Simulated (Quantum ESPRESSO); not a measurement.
# CaF2 (Fluorite): zone-centre phonons, part 4 of 5

Aim: the zone-centre modes of CaF2 (Fluorite).

Quantum ESPRESSO 7.5; DFT PBE, scalar-relativistic, plane waves, PseudoDojo norm-conserving pseudopotentials.

So far. Step 6 (Modes with the sum rule): The rule moves no optical mode by more than 0.1 cm⁻¹. Step 9 (The LO-TO splitting (1 0 0)): The field moves one mode, from 229 to 450 cm⁻¹; the others stay.

### Step 11. Linear response at Γ, volume × 0.94

It starts from a fresh copy of the ground state of step 10.

ph.in reads:

```
phonons
 &inputph
    prefix='x',
    outdir='./tmp',
    fildyn='s.dyn',
    tr2_ph=1.0d-18,
    epsil=.true.,
 /
0.000000000000 0.000000000000 0.000000000000
```

Launch:

```console
> OMP_NUM_THREADS=1 mpirun -n 4 ph.x -nk 4 -in ph.in > ph.out
```

Log:

```text
[banners, grids, parts of the stress and lines that vanish by symmetry left out]
[banner, memory and clock lines left out]
Program PHONON v.7.5

     ./tmp/x.save/

     IMPORTANT: XC functional enforced from input :
     Exchange-correlation= PBE
                           (   1   4   3   4   0   0   0)
     Any further DFT definition will be discarded
     Please, verify this is what you really want

     G-vector sticks info

     Reading collected, re-writing distributed wavefunctions in ./tmp/

     Number and degeneracy of irreps per q-point
       N         xq(1)         xq(2)         xq(3)   N irreps
       1   0.000000000   0.000000000   0.000000000       3
        3   3   3

     Calculation of q =    0.0000000   0.0000000   0.0000000

     phonons

     bravais-lattice index     =            2
     lattice parameter (alat)  =      10.1886  a.u.
     unit-cell volume          =     264.4121 (a.u.)^3
     number of atoms/cell      =            3
     number of atomic types    =            2
     kinetic-energy cut-off    =      92.0000  Ry
     charge density cut-off    =     368.0000  Ry
     convergence threshold     =      1.0E-18
     beta                      =       0.7000
     number of iterations used =            4
     Exchange-correlation= PBE
                           (   1   4   3   4   0   0   0)

     celldm(1)=   10.18858  celldm(2)=    0.00000  celldm(3)=    0.00000
     celldm(4)=    0.00000  celldm(5)=    0.00000  celldm(6)=    0.00000

     crystal axes: (cart. coord. in units of alat)
               a(1) = ( -0.5000  0.0000  0.5000 )
               a(2) = (  0.0000  0.5000  0.5000 )
               a(3) = ( -0.5000  0.5000  0.0000 )

     reciprocal axes: (cart. coord. in units 2 pi/alat)
               b(1) = ( -1.0000 -1.0000  1.0000 )
               b(2) = (  1.0000  1.0000  1.0000 )
               b(3) = ( -1.0000  1.0000 -1.0000 )

     Atoms inside the unit cell:

     Cartesian axes

     site n.  atom      mass           positions (alat units)
        1  Ca     40.0780   tau(    1) = (    0.00000    0.00000    0.00000  )
        2  F      18.9984   tau(    2) = (   -0.75000    0.75000    0.75000  )
        3  F      18.9984   tau(    3) = (   -0.25000    0.25000    0.25000  )

     Computing dynamical matrix for
                    q = (   0.0000000   0.0000000   0.0000000 )

     49 Sym.Ops. (with q -> -q+G )

     G cutoff =  967.6440  (  31283 G-vectors)     FFT grid: ( 45, 45, 45)
     number of k points=    29
                       cart. coord. in units 2pi/alat
        k(    1) = (   0.0000000   0.0000000   0.0000000), wk =   0.0039062
        k(    2) = (  -0.1250000   0.1250000  -0.1250000), wk =   0.0312500
        k(    3) = (  -0.2500000   0.2500000  -0.2500000), wk =   0.0312500
        [... further k-points left out ...]

     PseudoPot. # 1 for Ca read from file:
     ./pseudo/Ca.upf
     Pseudo is Norm-conserving + core correction, Zval = 10.0
     Using radial grid of 1766 points,  6 beta functions with:
                l(1) =   0
                l(2) =   0
                l(3) =   1
                l(4) =   1
                l(5) =   2
                l(6) =   2

     PseudoPot. # 2 for F  read from file:
     ./pseudo/F.upf
     Pseudo is Norm-conserving + core correction, Zval =  7.0
     Using radial grid of  832 points,  5 beta functions with:
                l(1) =   0
                l(2) =   0
                l(3) =   1
                l(4) =   1
                l(5) =   2

     Mode symmetry, O_h (m-3m)  point group:

     Electric field:
     Dielectric constant
     Born effective charges as d Force / d E

     Atomic displacements:
     There are    3 irreducible representations

     Representation     1      3 modes -  To be done

     Representation     2      3 modes -  To be done

     Representation     3      3 modes -  To be done

     Alpha used in Ewald sum =   2.8000

     Electric Fields Calculation

      iter #   1   av.it.:   6.0
      thresh= 1.000E-02 alpha_mix =  0.700 |ddv_scf|^2 =  1.193E-08

      iter #   2   av.it.:  13.1
      thresh= 1.092E-05 alpha_mix =  0.700 |ddv_scf|^2 =  1.609E-09

      iter #   3   av.it.:  12.6
      thresh= 4.011E-06 alpha_mix =  0.700 |ddv_scf|^2 =  1.208E-10

      iter #   4   av.it.:  12.4
      thresh= 1.099E-06 alpha_mix =  0.700 |ddv_scf|^2 =  1.795E-12

      iter #   5   av.it.:  11.7
      thresh= 1.340E-07 alpha_mix =  0.700 |ddv_scf|^2 =  2.273E-14

      iter #   6   av.it.:  13.0
      thresh= 1.508E-08 alpha_mix =  0.700 |ddv_scf|^2 =  2.194E-16

      iter #   7   av.it.:  12.3
      thresh= 1.481E-09 alpha_mix =  0.700 |ddv_scf|^2 =  2.049E-17

      iter #   8   av.it.:  12.4
      thresh= 4.527E-10 alpha_mix =  0.700 |ddv_scf|^2 =  6.176E-20

     End of electric fields calculation

          Dielectric constant in cartesian axis

          (       2.296864069       0.000000000       0.000000000 )
          (       0.000000000       2.296864069      -0.000000000 )
          (       0.000000000      -0.000000000       2.296864069 )

          Effective charges (d Force / dE) in cartesian axis without acoustic sum rule applied (asr)

           atom    1  Ca    Mean Z*:        2.37818
      Ex  (        2.37818        0.00000       -0.00000 )
      Ey  (        0.00000        2.37818        0.00000 )
      Ez  (       -0.00000        0.00000        2.37818 )
           atom    2  F     Mean Z*:       -1.18896
      Ex  (       -1.18896       -0.00000       -0.00000 )
      Ey  (       -0.00000       -1.18896       -0.00000 )
      Ez  (       -0.00000        0.00000       -1.18896 )
           atom    3  F     Mean Z*:       -1.18896
      Ex  (       -1.18896       -0.00000       -0.00000 )
      Ey  (       -0.00000       -1.18896        0.00000 )
      Ez  (       -0.00000        0.00000       -1.18896 )

          Effective charges Sum: Mean:        0.00027
              0.00027       -0.00000       -0.00000
             -0.00000        0.00027        0.00000
             -0.00000        0.00000        0.00027

          Effective charges (d Force / dE) in cartesian axis with asr applied:
           atom    1  Ca    Mean Z*:        2.37809
      E*x (        2.37809        0.00000       -0.00000 )
      E*y (        0.00000        2.37809        0.00000 )
      E*z (        0.00000       -0.00000        2.37809 )
           atom    2  F     Mean Z*:       -1.18905
      E*x (       -1.18905       -0.00000       -0.00000 )
      E*y (       -0.00000       -1.18905       -0.00000 )
      E*z (       -0.00000       -0.00000       -1.18905 )
           atom    3  F     Mean Z*:       -1.18905
      E*x (       -1.18905       -0.00000        0.00000 )
      E*y (        0.00000       -1.18905        0.00000 )
      E*z (        0.00000        0.00000       -1.18905 )

     Representation #   1 modes #   1   2   3

     Self-consistent Calculation

      iter #   1   av.it.:   7.7
      thresh= 1.000E-02 alpha_mix =  0.700 |ddv_scf|^2 =  8.464E-07

      iter #   2   av.it.:  12.9
      thresh= 9.200E-05 alpha_mix =  0.700 |ddv_scf|^2 =  4.141E-09

      iter #   3   av.it.:  13.1
      thresh= 6.435E-06 alpha_mix =  0.700 |ddv_scf|^2 =  3.207E-11

      iter #   4   av.it.:  13.1
      thresh= 5.663E-07 alpha_mix =  0.700 |ddv_scf|^2 =  5.251E-13

      iter #   5   av.it.:  12.8
      thresh= 7.246E-08 alpha_mix =  0.700 |ddv_scf|^2 =  1.503E-15

      iter #   6   av.it.:  11.9
      thresh= 3.876E-09 alpha_mix =  0.700 |ddv_scf|^2 =  5.023E-17

[...]
End of self-consistent calculation

     Convergence has been achieved

     Representation #   2 modes #   4   5   6

     Self-consistent Calculation

[...]
End of self-consistent calculation

     Convergence has been achieved

     Representation #   3 modes #   7   8   9

     Self-consistent Calculation

[...]
iter #   2   av.it.:  12.8
      thresh= 9.030E-05 alpha_mix =  0.700 |ddv_scf|^2 =  1.001E-07

      iter #   3   av.it.:  12.7
      thresh= 3.163E-05 alpha_mix =  0.700 |ddv_scf|^2 =  9.156E-10

      iter #   4   av.it.:  12.6
      thresh= 3.026E-06 alpha_mix =  0.700 |ddv_scf|^2 =  3.879E-12

      iter #   5   av.it.:  12.7
      thresh= 1.970E-07 alpha_mix =  0.700 |ddv_scf|^2 =  1.556E-14

      iter #   6   av.it.:  12.6
      thresh= 1.248E-08 alpha_mix =  0.700 |ddv_scf|^2 =  5.703E-16

      iter #   7   av.it.:  12.9
      thresh= 2.388E-09 alpha_mix =  0.700 |ddv_scf|^2 =  3.393E-18

      iter #   8   av.it.:  13.1
      thresh= 1.842E-10 alpha_mix =  0.700 |ddv_scf|^2 =  1.736E-19

     End of self-consistent calculation

     Convergence has been achieved

     Number of q in the star =    1
     List of q in the star:
          1   0.000000000   0.000000000   0.000000000

          Dielectric constant in cartesian axis

          (       2.296864069       0.000000000       0.000000000 )
          (       0.000000000       2.296864069      -0.000000000 )
          (       0.000000000      -0.000000000       2.296864069 )

          Effective charges (d Force / dE) in cartesian axis without acoustic sum rule applied (asr)

           atom    1  Ca    Mean Z*:        2.37818
      Ex  (        2.37818        0.00000       -0.00000 )
      Ey  (        0.00000        2.37818        0.00000 )
      Ez  (       -0.00000        0.00000        2.37818 )
           atom    2  F     Mean Z*:       -1.18896
      Ex  (       -1.18896       -0.00000       -0.00000 )
      Ey  (       -0.00000       -1.18896       -0.00000 )
      Ez  (       -0.00000        0.00000       -1.18896 )
           atom    3  F     Mean Z*:       -1.18896
      Ex  (       -1.18896       -0.00000       -0.00000 )
      Ey  (       -0.00000       -1.18896        0.00000 )
      Ez  (       -0.00000        0.00000       -1.18896 )

          Effective charges Sum: Mean:        0.00027
              0.00027       -0.00000       -0.00000
             -0.00000        0.00027        0.00000
             -0.00000        0.00000        0.00027

          Effective charges (d Force / dE) in cartesian axis with asr applied:
           atom    1  Ca    Mean Z*:        2.37809
      E*x (        2.37809        0.00000       -0.00000 )
      E*y (        0.00000        2.37809        0.00000 )
      E*z (        0.00000       -0.00000        2.37809 )
           atom    2  F     Mean Z*:       -1.18905
      E*x (       -1.18905       -0.00000       -0.00000 )
      E*y (       -0.00000       -1.18905       -0.00000 )
      E*z (       -0.00000       -0.00000       -1.18905 )
           atom    3  F     Mean Z*:       -1.18905
      E*x (       -1.18905       -0.00000        0.00000 )
      E*y (        0.00000       -1.18905        0.00000 )
      E*z (        0.00000        0.00000       -1.18905 )

     Diagonalizing the dynamical matrix

     q = (    0.000000000   0.000000000   0.000000000 )

 **************************************************************************
     freq (    1) =       0.161558 [THz] =       5.389007 [cm-1]
     freq (    2) =       0.161558 [THz] =       5.389007 [cm-1]
     freq (    3) =       0.161558 [THz] =       5.389007 [cm-1]
     freq (    4) =       8.108546 [THz] =     270.471985 [cm-1]
     freq (    5) =       8.108546 [THz] =     270.471985 [cm-1]
     freq (    6) =       8.108546 [THz] =     270.471985 [cm-1]
     freq (    7) =      10.114080 [THz] =     337.369396 [cm-1]
     freq (    8) =      10.114080 [THz] =     337.369396 [cm-1]
     freq (    9) =      10.114080 [THz] =     337.369396 [cm-1]
 **************************************************************************

     Mode symmetry, O_h (m-3m)  point group:

     freq (   1-   3) =          5.4  [cm-1]   --> T_1u G_15  G_4- I
     freq (   4-   6) =        270.5  [cm-1]   --> T_1u G_15  G_4- I
     freq (   7-   9) =        337.4  [cm-1]   --> T_2g G_25' G_5+ R
```

It took 2.4 min on 4 MPI ranks of Intel Xeon 6975P-C (Granite Rapids), shared host.

This step gave:

| Property | Result |
| --- | --- |
| miss of the charge sum rule | 2.60e-4 e |
| largest acoustic frequency at the zone centre before the sum rule | 5.39 cm⁻¹ |
| highest optical zone-centre mode (no LO-TO term) | 337.4 cm⁻¹ |
| lowest optical zone-centre mode | 270.5 cm⁻¹ |
| mean high-frequency dielectric constant | 2.297 |
| largest Born charge in size (third of the trace) | 2.378 e |

Born charge (rows field, columns displacement), before the sum rule (e), principal values of the symmetric part by kind of site:

| atom | atoms with these values | low | middle | high | mean |
| --- | --- | --- | --- | --- | --- |
| Ca1 | 1 | 2.38 | 2.38 | 2.38 | 2.38 |
| F2 | 2 | -1.19 | -1.19 | -1.19 | -1.19 |

In full for F2:

```
-1.19  0.00  0.00
 0.00 -1.19  0.00
 0.00  0.00 -1.19
```

High-frequency dielectric tensor:

```
2.30 0.00 0.00
0.00 2.30 0.00
0.00 0.00 2.30
```

The highest optical mode without the LO-TO term lies at 337.4 cm⁻¹, and the lowest at 270.5 cm⁻¹.

### Step 12. Ground state, volume × 0.97

scf.in reads:

```
 &control
    calculation='scf',
    prefix='x',
    outdir='./tmp',
    pseudo_dir='./pseudo',
    tprnfor=.true.,
    tstress=.true.,
 /
 &system
    ibrav=2,
    celldm(1)=10.29583876,
    nat=3,
    ntyp=2,
    ecutwfc=92.0,
    occupations='fixed',
    nbnd=14,
 /
 &electrons
    conv_thr=1.0d-12,
    mixing_beta=0.7,
    electron_maxstep=100,
 /
ATOMIC_SPECIES
 Ca     40.0780  Ca.upf
 F      18.9984  F.upf
ATOMIC_POSITIONS crystal
 Ca     0.000000000   0.000000000   0.000000000
 F      0.750000000   0.750000000   0.750000000
 F      0.250000000   0.250000000   0.250000000
K_POINTS automatic
 8 8 8 0 0 0
```

Launch:

```console
> OMP_NUM_THREADS=1 mpirun -n 4 pw.x -nk 4 -in scf.in > scf.out
```

Log:

```text
[banners, grids, parts of the stress and lines that vanish by symmetry left out]
[banner, memory and clock lines left out]
Program PWSCF v.7.5

[...]
kinetic-energy cutoff     =      92.0000  Ry
     charge density cutoff     =     368.0000  Ry
     scf convergence threshold =      1.0E-12
[...]
Exchange-correlation= PBE
                           (   1   4   3   4   0   0   0)
[...]
48 Sym. Ops., with inversion, found
[...]
number of k points=    29
[...]
End of self-consistent calculation
[...]
highest occupied, lowest unoccupied level (ev):     3.4703   10.8471
!    total energy              =    -176.57075804 Ry
[...]
convergence has been achieved in  13 iterations
[...]
atom    1 type  1   force =     0.00000000    0.00000000    0.00000000
     atom    2 type  2   force =    -0.00000000   -0.00000000    0.00000000
     atom    3 type  2   force =     0.00000000    0.00000000    0.00000000
     Total force =     0.000000     Total SCF correction =     0.000000
[...]
total   stress  (Ry/bohr**3)                   (kbar)     P=       25.35
[...]
XML data file, charge density, pseudopotentials, collected wavefunctions
```

Wall time 8.4 s (4 MPI ranks); 32 s of CPU time.

Numbers from this step:

- volume per atom: 13.48 Å³
- pressure: 2.535 GPa
- gap on the k-mesh: 7.377 eV

### Step 13. Linear response at Γ, volume × 0.97

It starts from a fresh copy of the ground state of step 12.

ph.in is that of step 11.

Launch:

```console
> OMP_NUM_THREADS=1 mpirun -n 4 ph.x -nk 4 -in ph.in > ph.out
```

Log:

```text
[banners, grids, parts of the stress and lines that vanish by symmetry left out]
[banner, memory and clock lines left out]
Program PHONON v.7.5

[...]
Exchange-correlation= PBE
                           (   1   4   3   4   0   0   0)
[...]
kinetic-energy cut-off    =      92.0000  Ry
     charge density cut-off    =     368.0000  Ry
     convergence threshold     =      1.0E-18
[...]
Exchange-correlation= PBE
                           (   1   4   3   4   0   0   0)
[...]
q = (   0.0000000   0.0000000   0.0000000 )
     49 Sym.Ops. (with q -> -q+G )
     G cutoff =  988.1242  (  32647 G-vectors)     FFT grid: ( 45, 45, 45)
     number of k points=    29
[...]
Mode symmetry, O_h (m-3m)  point group:
[...]
Dielectric constant
[...]
End of electric fields calculation
          Dielectric constant in cartesian axis
          (       2.276543063       0.000000000      -0.000000000 )
[...]
Effective charges Sum: Mean:        0.00026
[...]
Effective charges (d Force / dE) in cartesian axis with asr applied:
           atom    1  Ca    Mean Z*:        2.37114
[...]
atom    2  F     Mean Z*:       -1.18557
[...]
atom    3  F     Mean Z*:       -1.18557
[...]
q = (    0.000000000   0.000000000   0.000000000 )
[...]
freq (    1) =       0.146098 [THz] =       4.873316 [cm-1]
     freq (    2) =       0.146098 [THz] =       4.873316 [cm-1]
     freq (    3) =       0.146098 [THz] =       4.873316 [cm-1]
     freq (    4) =       7.479348 [THz] =     249.484179 [cm-1]
     freq (    5) =       7.479348 [THz] =     249.484179 [cm-1]
     freq (    6) =       7.479348 [THz] =     249.484179 [cm-1]
     freq (    7) =       9.635195 [THz] =     321.395509 [cm-1]
     freq (    8) =       9.635195 [THz] =     321.395509 [cm-1]
     freq (    9) =       9.635195 [THz] =     321.395509 [cm-1]
[...]
Mode symmetry, O_h (m-3m)  point group:
     freq (   1-   3) =          4.9  [cm-1]   --> T_1u G_15  G_4- I
     freq (   4-   6) =        249.5  [cm-1]   --> T_1u G_15  G_4- I
     freq (   7-   9) =        321.4  [cm-1]   --> T_2g G_25' G_5+ R
```

The job ended after 2.8 min (4 MPI ranks).

This step gave:

```
miss of the charge sum rule                                       : 2.70e-4 e
largest acoustic frequency at the zone centre before the sum rule : 4.87 cm⁻¹
highest optical zone-centre mode (no LO-TO term)                  : 321.4 cm⁻¹
lowest optical zone-centre mode                                   : 249.5 cm⁻¹
mean high-frequency dielectric constant                           : 2.276
largest Born charge in size (third of the trace)                  : 2.371 e
```

Born charge (rows field, columns displacement), before the sum rule (e), principal values of the symmetric part by kind of site:

| atom | atoms with these values | low | middle | high | mean |
| --- | --- | --- | --- | --- | --- |
| Ca1 | 1 | 2.37 | 2.37 | 2.37 | 2.37 |
| F2 | 2 | -1.19 | -1.19 | -1.19 | -1.19 |

In full for F2:

```
-1.19  0.00  0.00
 0.00 -1.19  0.00
 0.00  0.00 -1.19
```

The highest optical mode without the LO-TO term lies at 321.4 cm⁻¹, -16.0 from the run before, and the lowest at 249.5 cm⁻¹.

### Step 14. Self-consistent run for the response, volume × 1.03

scf.in: that of step 12 with these lines changed.

```diff
@@ -10,3 +10,3 @@
     ibrav=2,
-    celldm(1)=10.29583876,
+    celldm(1)=10.50389156,
     nat=3,
```

Launch:

```console
> OMP_NUM_THREADS=1 mpirun -n 4 pw.x -nk 4 -in scf.in > scf.out
```

Log:

```text
[banners, grids, parts of the stress and lines that vanish by symmetry left out]
[banner, memory and clock lines left out]
Program PWSCF v.7.5

[...]
kinetic-energy cutoff     =      92.0000  Ry
     charge density cutoff     =     368.0000  Ry
     scf convergence threshold =      1.0E-12
[...]
Exchange-correlation= PBE
                           (   1   4   3   4   0   0   0)
[...]
48 Sym. Ops., with inversion, found
[...]
number of k points=    29
[...]
End of self-consistent calculation
[...]
highest occupied, lowest unoccupied level (ev):     2.9038    9.9251
!    total energy              =    -176.57083752 Ry
[...]
convergence has been achieved in  13 iterations
[...]
atom    1 type  1   force =    -0.00000000   -0.00000000   -0.00000000
     atom    2 type  2   force =     0.00000000    0.00000000    0.00000000
     atom    3 type  2   force =    -0.00000000   -0.00000000   -0.00000000
     Total force =     0.000000     Total SCF correction =     0.000000
[...]
total   stress  (Ry/bohr**3)                   (kbar)     P=      -21.60
[...]
XML data file, charge density, pseudopotentials, collected wavefunctions
```

Wall time 9.3 s (4 MPI ranks); 36 s of CPU time.

This step gave:

| Property | Result |
| --- | --- |
| volume per atom | 14.31 Å³ |
| pressure | -2.16 GPa |
| gap on the k-mesh | 7.021 eV |

[end of part 4 of 5]

[Host names and launcher messages were left out of these logs when they were recorded.]

[Logs are printed without paths, hosts, clocks, repeated set-up lines and the standing remarks that a program may print on its own settings, such as how far it seeks lower states.]

[Hosts, paths, dates, database ids (printed as entryN), source tags and the programs' standing remarks are cut or masked in the printed files.]
